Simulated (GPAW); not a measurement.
**A GW chain in GPAW: GaS (P6_3/mmc)**

How does a plane-wave GW calculation on GaS (P6_3/mmc) run from the first input to the gap?

Main program and level: GPAW 26.7.0; LDA and many-body steps on it, plane waves.

**The experiments to reproduce.**

- Gap 3.05 eV: direct gap; 77 K; bulk crystal (earlier work) (quoted in “Vapor-liquid-solid growth of highly-mismatched semiconductor nanowires with high-fidelity van der Waals layer stacking”, 2022, arxiv:2211.03366).

- Gap 2.58 eV: indirect gap from Tauc plot; optical absorption, Tauc plot; 300 K; bulk crystal (layered crystal grown by chemical vapour transport with I2) (“Photoelectric Properties of GaS1−xSex (0 ≤ x ≤ 1) Layered Crystals”, 2024, pmc:11054839).

- Gap 2.52 eV: optical gap from photocurrent edge; photoconductivity spectroscopy; bulk crystal (thick flake, 300-350 nm, on Au electrodes) (“Growth and Liquid-Phase Exfoliation of GaSe1−xSx Crystals”, 2022, pmc:9605154).

This is a report of a sequence of runs, with most program output left out.

## (1) Starting point

Symmetry: P6_3/mmc, No. 194, hexagonal system. Conventional cell: a = 3.585 Å, b = 3.585 Å, c = 15.500 Å, α = 90.00°, β = 90.00°, γ = 120.00°. Nearest to Ga lie 3 S at 2.34 Å and 1 Ga at 2.48 Å. Nearest to S lie 3 Ga at 2.34 Å. Farther neighbours and most contacts between anions are not listed.

The cell and positions come from the Crystallography Open Database and are kept as given unless a step says otherwise.

## (2) Ground state

This step: GPAW 26.7.0; DFT, LDA, plane waves, PAW.

The ground-state density comes first.

run.py

```python
import json
import numpy as np
from gpaw.mpi import world
from ase import Atoms
from gpaw import GPAW, PW, FermiDirac

atoms = Atoms(['Ga', 'Ga', 'Ga', 'Ga', 'S', 'S', 'S', 'S'],
    cell=[[3.5850000000, 0.0000000000, 0.0000000000],
      [-1.7925000000, 3.1047010726, 0.0000000000],
      [0.0000000000, 0.0000000000, 15.5000000000]],
    scaled_positions=[[0.3333333333, 0.6666666667, 0.1700000000],
      [0.6666666667, 0.3333333333, 0.6700000000],
      [0.3333333333, 0.6666666667, 0.3300000000],
      [0.6666666667, 0.3333333333, 0.8300000000],
      [0.3333333333, 0.6666666667, 0.6000000000],
      [0.6666666667, 0.3333333333, 0.1000000000],
      [0.3333333333, 0.6666666667, 0.9000000000],
      [0.6666666667, 0.3333333333, 0.4000000000]],
    pbc=(True, True, True))
calc = GPAW(mode=PW(450),
    xc='LDA',
    kpts={'size': (6, 6, 2), 'gamma': True},
    occupations=FermiDirac(0.001),
    nbands=-10,
    convergence={'density': 1e-6, 'bands': -3},
    maxiter=100,
    txt='gs.txt')
atoms.calc = calc
res = {'energy': atoms.get_potential_energy()}
kpts = calc.get_ibz_k_points()
res['kpts'] = kpts
res['eigenvalues'] = [calc.get_eigenvalues(kpt=k) for k in range(len(kpts))]
res['n_electrons'] = calc.get_number_of_electrons()
calc.write('gs.gpw')

if world.rank == 0:
    with open('result.json', 'w') as f:
        json.dump(res, f, default=lambda x: x.tolist())
```

Launch:

```
> mpirun -n 8 gpaw python run.py
```

Run time: 8.2 s. Hardware: 8 MPI ranks of Arm Neoverse V2, shared host; peak memory 1.5 GiB.

Numbers from this step:

| Quantity | Value |
| --- | --- |
| total energy | -38.13 eV |
| gap | 1.421 eV |
| k of the valence top | 0, 0, 0 |
| k of the conduction bottom | 0.5, 0.5, 0 |
| least direct gap | 1.426 eV |

The gap is indirect, with the least direct gap 0.005 eV higher.

## (3) Bands along the symmetry lines

Levels along a band path, at the cheap level, show where the edges lie and whether the meshes to come will hold them.

run.py

```python
import json
import numpy as np
from gpaw.mpi import world
from gpaw import GPAW

path = [[0.000000, 0.000000, 0.000000],
    [0.062500, 0.000000, 0.000000],
    [0.125000, 0.000000, 0.000000],
    [0.187500, 0.000000, 0.000000],
    [0.250000, 0.000000, 0.000000],
    [0.312500, 0.000000, 0.000000],
    [0.375000, 0.000000, 0.000000],
    [0.437500, 0.000000, 0.000000],
    [0.500000, 0.000000, 0.000000],
    [0.479167, 0.041667, 0.000000],
    [0.458333, 0.083333, 0.000000],
    [0.437500, 0.125000, 0.000000],
    [0.416667, 0.166667, 0.000000],
    [0.395833, 0.208333, 0.000000],
    [0.375000, 0.250000, 0.000000],
    [0.354167, 0.291667, 0.000000],
    [0.333333, 0.333333, 0.000000],
    [0.291667, 0.291667, 0.000000],
    [0.250000, 0.250000, 0.000000],
    [0.208333, 0.208333, 0.000000],
    [0.166667, 0.166667, 0.000000],
    [0.125000, 0.125000, 0.000000],
    [0.083333, 0.083333, 0.000000],
    [0.041667, 0.041667, 0.000000],
    [0.000000, 0.000000, 0.000000],
    [0.000000, 0.000000, 0.062500],
    [0.000000, 0.000000, 0.125000],
    [0.000000, 0.000000, 0.187500],
    [0.000000, 0.000000, 0.250000],
    [0.000000, 0.000000, 0.312500],
    [0.000000, 0.000000, 0.375000],
    [0.000000, 0.000000, 0.437500],
    [0.000000, 0.000000, 0.500000],
    [0.062500, 0.000000, 0.500000],
    [0.125000, 0.000000, 0.500000],
    [0.187500, 0.000000, 0.500000],
    [0.250000, 0.000000, 0.500000],
    [0.312500, 0.000000, 0.500000],
    [0.375000, 0.000000, 0.500000],
    [0.437500, 0.000000, 0.500000],
    [0.500000, 0.000000, 0.500000],
    [0.479167, 0.041667, 0.500000],
    [0.458333, 0.083333, 0.500000],
    [0.437500, 0.125000, 0.500000],
    [0.416667, 0.166667, 0.500000],
    [0.395833, 0.208333, 0.500000],
    [0.375000, 0.250000, 0.500000],
    [0.354167, 0.291667, 0.500000],
    [0.333333, 0.333333, 0.500000],
    [0.291667, 0.291667, 0.500000],
    [0.250000, 0.250000, 0.500000],
    [0.208333, 0.208333, 0.500000],
    [0.166667, 0.166667, 0.500000],
    [0.125000, 0.125000, 0.500000],
    [0.083333, 0.083333, 0.500000],
    [0.041667, 0.041667, 0.500000],
    [0.000000, 0.000000, 0.500000],
    [0.500000, 0.000000, 0.500000],
    [0.500000, 0.000000, 0.437500],
    [0.500000, 0.000000, 0.375000],
    [0.500000, 0.000000, 0.312500],
    [0.500000, 0.000000, 0.250000],
    [0.500000, 0.000000, 0.187500],
    [0.500000, 0.000000, 0.125000],
    [0.500000, 0.000000, 0.062500],
    [0.500000, 0.000000, 0.000000],
    [0.333333, 0.333333, 0.500000],
    [0.333333, 0.333333, 0.437500],
    [0.333333, 0.333333, 0.375000],
    [0.333333, 0.333333, 0.312500],
    [0.333333, 0.333333, 0.250000],
    [0.333333, 0.333333, 0.187500],
    [0.333333, 0.333333, 0.125000],
    [0.333333, 0.333333, 0.062500],
    [0.333333, 0.333333, 0.000000]]
calc = GPAW('gs.gpw').fixed_density(kpts=path,
    symmetry='off',
    nbands=28,
    convergence={'bands': 24},
    txt='bands.txt')
res = {}
kpts = calc.get_ibz_k_points()
res['kpts'] = kpts
res['eigenvalues'] = [calc.get_eigenvalues(kpt=k) for k in range(len(kpts))]
res['n_electrons'] = calc.get_number_of_electrons()

if world.rank == 0:
    with open('result.json', 'w') as f:
        json.dump(res, f, default=lambda x: x.tolist())
```

Launch:

```
> mpirun -n 8 gpaw python run.py
```

The job ended after 18 s (8 MPI ranks; peak memory 1.8 GiB; 2.4 min of CPU time).

This step gave:

```
gap                        : 1.420 eV
k of the valence top       : 0, 0, 0
k of the conduction bottom : 0.5, 0, 0.0625
least direct gap           : 1.426 eV
```

The gap is 1.420 eV, −0.001 eV from the run before at this level.

Electronic bands along the path, in eV, zero at the top of the highest filled band:

```csv
point,band 15,band 16,band 17,band 18,band 19,band 20,band 21,band 22
Γ,-1.54,-1.46,-1.46,0.00,1.43,2.17,2.63,2.85
halfway,-2.28,-2.11,-1.04,-0.60,2.19,2.61,2.64,2.72
M,-2.63,-2.38,-2.26,-1.67,1.42,1.48,1.92,2.21
halfway,-2.73,-2.26,-2.20,-1.67,2.15,2.17,2.31,2.97
K,-2.39,-2.39,-1.98,-1.98,1.63,2.20,3.04,3.04
halfway,-2.72,-2.34,-0.98,-0.78,2.84,3.00,3.10,3.23
Γ,-1.54,-1.46,-1.46,0.00,1.43,2.17,2.63,2.85
halfway,-1.47,-1.47,-1.30,-0.26,1.61,2.11,2.65,2.80
A,-1.49,-1.49,-0.78,-0.78,1.91,1.91,2.72,2.72
halfway,-2.16,-2.16,-0.76,-0.76,2.35,2.35,2.70,2.70
L,-2.60,-2.60,-1.96,-1.96,1.63,1.63,1.87,1.87
halfway,-2.46,-2.46,-1.88,-1.88,2.16,2.16,2.59,2.59
H,-2.59,-2.59,-1.85,-1.85,1.87,1.87,2.92,2.92
halfway,-2.78,-2.78,-0.84,-0.84,2.95,2.95,3.14,3.14
A,-1.49,-1.49,-0.78,-0.78,1.91,1.91,2.72,2.72
jump to L,-2.60,-2.60,-1.96,-1.96,1.63,1.63,1.87,1.87
halfway,-2.65,-2.44,-2.17,-1.76,1.46,1.62,1.83,2.11
M,-2.63,-2.38,-2.26,-1.67,1.42,1.48,1.92,2.21
jump to H,-2.59,-2.59,-1.85,-1.85,1.87,1.87,2.92,2.92
halfway,-2.49,-2.49,-1.91,-1.91,1.70,2.09,2.98,2.98
K,-2.39,-2.39,-1.98,-1.98,1.63,2.20,3.04,3.04
```

## (4) Empty states on the mesh, 6×6×1 mesh, 401 bands

The sums over transitions need many empty states on a uniform mesh; this step solves for them.

run.py

```python
import json
import numpy as np
from gpaw.mpi import world
from gpaw import GPAW

calc = GPAW('gs.gpw').fixed_density(kpts={'size': (6, 6, 1), 'gamma': True},
    parallel={'domain': 1, 'band': 1},
    txt='nscf.txt')
calc.diagonalize_full_hamiltonian(nbands=401)
calc.write('full.gpw', mode='all')
res = {}
kpts = calc.get_ibz_k_points()
res['kpts'] = kpts
res['eigenvalues'] = [calc.get_eigenvalues(kpt=k) for k in range(len(kpts))]
res['n_electrons'] = calc.get_number_of_electrons()

if world.rank == 0:
    with open('result.json', 'w') as f:
        json.dump(res, f, default=lambda x: x.tolist())
```

Launch:

```
> mpirun -n 7 gpaw python run.py
```

Run time: 51 s. Hardware: 7 MPI ranks; peak memory 7.4 GiB.

This step gave:

| Item | Value |
| --- | --- |
| gap | 1.421 eV |
| k of the valence top | 0, 0, 0 |
| k of the conduction bottom | 0.5, 0.5, 0 |
| least direct gap | 1.426 eV |
| k points computed | 7 |
| lowest point of the top converged band, above the valence top | 89.5950 eV |

On this mesh the gap is 1.421 eV.

## (5) Screening and self-energy, 6×6×1 mesh, 391 bands, screening to 100 eV

G0W0 replaces the xc potential by the self-energy, built once from these orbitals. Only a window of levels is corrected, while the sums run over the empty bands that the input names.

This step: G0W0 on LDA, plane waves, PAW.

run.py

```python
import json
import numpy as np
from gpaw.mpi import world
from gpaw.response.g0w0 import G0W0

gw = G0W0('full.gpw',
    filename='gw',
    kpts=[0, 6],
    bands=(16, 20),
    ecut=100,
    nbands=391,
    integrate_gamma='WS',
    ppa=True)
gw.calculate()
res = {mode: {k: v for k, v in r.items() if k != 'sigma_eskwn'}
       for mode, r in gw.all_results.items()}

if world.rank == 0:
    with open('result.json', 'w') as f:
        json.dump(res, f, default=lambda x: x.tolist())
```

Launch:

```
> mpirun -n 8 gpaw python run.py
```

Elapsed: 2.3 min, on 8 MPI ranks; peak memory 4.6 GiB.

This step gave:

| Item | Value |
| --- | --- |
| G0W0 gap on the points computed | 2.324 eV |
| least direct G0W0 gap on the computed points | 2.858 eV |
| Z at the valence top | 0.7778 |
| Z at the conduction bottom | 0.8030 |
| starting gap on the mesh | 1.421 eV |
| k of the valence top | 0, 0, 0 |
| k of the conduction bottom | 0.5, 0.5, 0 |

The gap on the mesh goes from 1.42 eV to 2.32 eV, a correction of +0.90 eV.

Limits: finite bands, cutoff and mesh; no spin-orbit coupling; coarse k mesh. v1 is the top filled band, c1 the lowest empty one. The levels before and after the correction (eV, zero at the valence-band top of each column):

```
           conduction bottom  valence top
Kohn-Sham               1.42         0.00
     G0W0               2.32         0.00
```

```csv
,level,energy (eV)
Kohn-Sham,Γ v2,-1.460
Kohn-Sham,Γ v1,0.000
Kohn-Sham,Γ c1,1.426
Kohn-Sham,Γ c2,2.173
Kohn-Sham,(0.5 0.5 0) v2,-2.258
Kohn-Sham,(0.5 0.5 0) v1,-1.673
Kohn-Sham,(0.5 0.5 0) c1,1.421
Kohn-Sham,(0.5 0.5 0) c2,1.480
G0W0,Γ v2,-1.492
G0W0,Γ v1,0.000
G0W0,Γ c1,2.858
G0W0,Γ c2,3.585
G0W0,(0.5 0.5 0) v2,-2.320
G0W0,(0.5 0.5 0) v1,-1.705
G0W0,(0.5 0.5 0) c1,2.324
G0W0,(0.5 0.5 0) c2,2.840
```

## (6) Where the time went

Times are wall times on the hardware named with each run, good to a factor of about two.

| step | time | share | memory (GiB) |
| --- | --- | --- | --- |
| ground state | 8.2 s | 4 % | 1.5 |
| bands along the symmetry lines | 18 s | 8 % | 1.8 |
| empty states on the mesh | 51 s | 24 % | 7.4 |
| screening and self-energy | 2.3 min | 64 % | 4.6 |

## (7) What came out

| Quantity | Value |
| --- | --- |
| LDA gap | 1.42 eV, indirect (only 6 meV under the direct gap) |
| G0W0 gap on the mesh | 2.32 eV |
| GW settings | 6×6×1 mesh, 391 bands, screening to 100 eV, Godby-Needs plasmon pole |
| known limits | not at the basis limit; no spin-orbit coupling; coarse k mesh |

In words: G0W0 moves the gap on the mesh from 1.42 eV to 2.32 eV (+0.90 eV), with Z of 0.78 and 0.80 at the edges. Only 2 of the mesh's irreducible points were corrected, so a valley elsewhere could overtake. The dearest step here is «screening and self-energy». Against experiment, by G0W0@LDA: the direct gap of 2.86 eV lies −0.19 eV from the measured 3.05 eV (direct, 77 K, quoted 2022); the gap of 2.32 eV lies −0.26 eV from the measured 2.58 eV (indirect, 300 K, 2024); the gap of 2.32 eV lies −0.20 eV from the measured 2.52 eV (optical, 2022). An exciton line or allowed optical edge lies below the quasiparticle gap by the binding energy; a forbidden edge can push the onset above it. The calculation has static nuclei and no excitons; a measured gap holds zero-point and thermal motion, which mostly lowers it. Bands and cutoff are finite, so the gap is not at the basis limit. The miss can reach some tenths of an eV and take either sign; the mesh is an error of its own. These stock PAW sets were not made for GW; the filled d or f shell of Ga lies in the frozen core, which bears on start and correction. In the G0W0 run levels were corrected at 2 k points alone, so a gap called «on the mesh» is the least over those, and an edge elsewhere would be missed. The 6×6×1 mesh is coarse for this cell, which bears on the long-range parts of exchange and screening. The many-body steps are scalar-relativistic: spin-orbit coupling is not in them.

[Paths, hosts, dates, memory and timing lines, banners, echoed tables and standing remarks are left out of the program output.]

[Logs are printed without paths, hosts, clocks, repeated set-up lines and the standing remarks that a program may print on its own settings, such as how far it seeks lower states.]

[Runs of the session that timed out or met a known fault of the program may be left out.]

[Hosts, paths, dates, database ids (printed as entryN), source tags and the programs' standing remarks are cut or masked in the printed files.]
